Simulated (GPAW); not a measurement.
Entries from a set of simulations; values are calculated unless marked as measured.

Core-hole calculation of the Se K edge in Cs2Se (R-3m). Symmetry: R-3m, No. 166, trigonal system. The conventional cell has a = 5.978 Å, b = 5.978 Å, c = 14.614 Å, α = 90.00°, β = 90.00°, γ = 120.00°. Nearest to Cs lie 4 Se at 3.66 Å. Nearest to Se lie 8 Cs at 3.66 Å. Farther neighbours and most contacts between anions are not listed. The calculation used X-ray absorption from dipole matrix elements to empty bands, plane-wave PAW LDA (and 1 further level or step) in GPAW 26.7.0, with absorber element Se, edge K, core hole FCH, cutoff 430 eV, 4×4×4 k-mesh, smearing width 0.02 eV, charge keyword 0 e, hole distance 5.97 Å, k mesh spectrum 4×4×4, empty bands 93, core width tabulated 2.33 eV in one of its runs. The absorber and edge are Se K, atom 3 of the ground-state input (counted from 1), the surroundings are 8 Cs at 3.66 Å (cubic, site symmetry -3m) and the highest intensity below 24 eV is 5.6 eV above the zero, height 1.66. It took 7 runs, 1.9 min in all on 4 MPI ranks of Intel Xeon Platinum 8559C (Emerald Rapids), shared host (the runs of this entry). The Se K edge of atom 3, with 8 Cs at 3.66 Å (cubic, site symmetry -3m), has its highest intensity of the first 24 eV at 5.6 eV above the zero, 1.7 times the mean level of the first 20 eV (Gaussian full width 2.33 eV up to 4 eV, rising linearly to 3.5 eV at 25 eV). With each curve scaled to its own mean, the area from −2 to 6 eV with the hole is 6.1 against 5.8, and the centre of weight from −1 to 20 eV moves by +0.1 eV (first and strongest maxima below 20 eV: 6.2 eV (1.67), 14.0 eV (1.06) and 17.8 eV (0.99) without the hole, 5.6 eV (1.66), 13.6 eV (1.13) and 17.4 eV (1.02) with it), a small effect on these measures. The script folds with a Gaussian, whereas the core hole's own line is a Lorentzian, so the onset is too steep and the first peak too high. The holes are only 6.0 Å apart, so the shape is probably not converged with cell size; no larger cell was run here. The structure is a computed Materials Project entry and may be a hypothetical form.

[Hosts, paths, dates, database ids (printed as entryN), source tags and the programs' standing remarks are cut or masked in the printed files.]

[Lists of maxima count a maximum above −3 eV only where it reaches 4 % of the highest in the window and stands out from its surroundings by 2 % of it (1.5 % where it reaches 55 %); shoulders and weaker maxima are passed over, and of the rest the first, up to two pre-edge ones and the few strongest are named.]
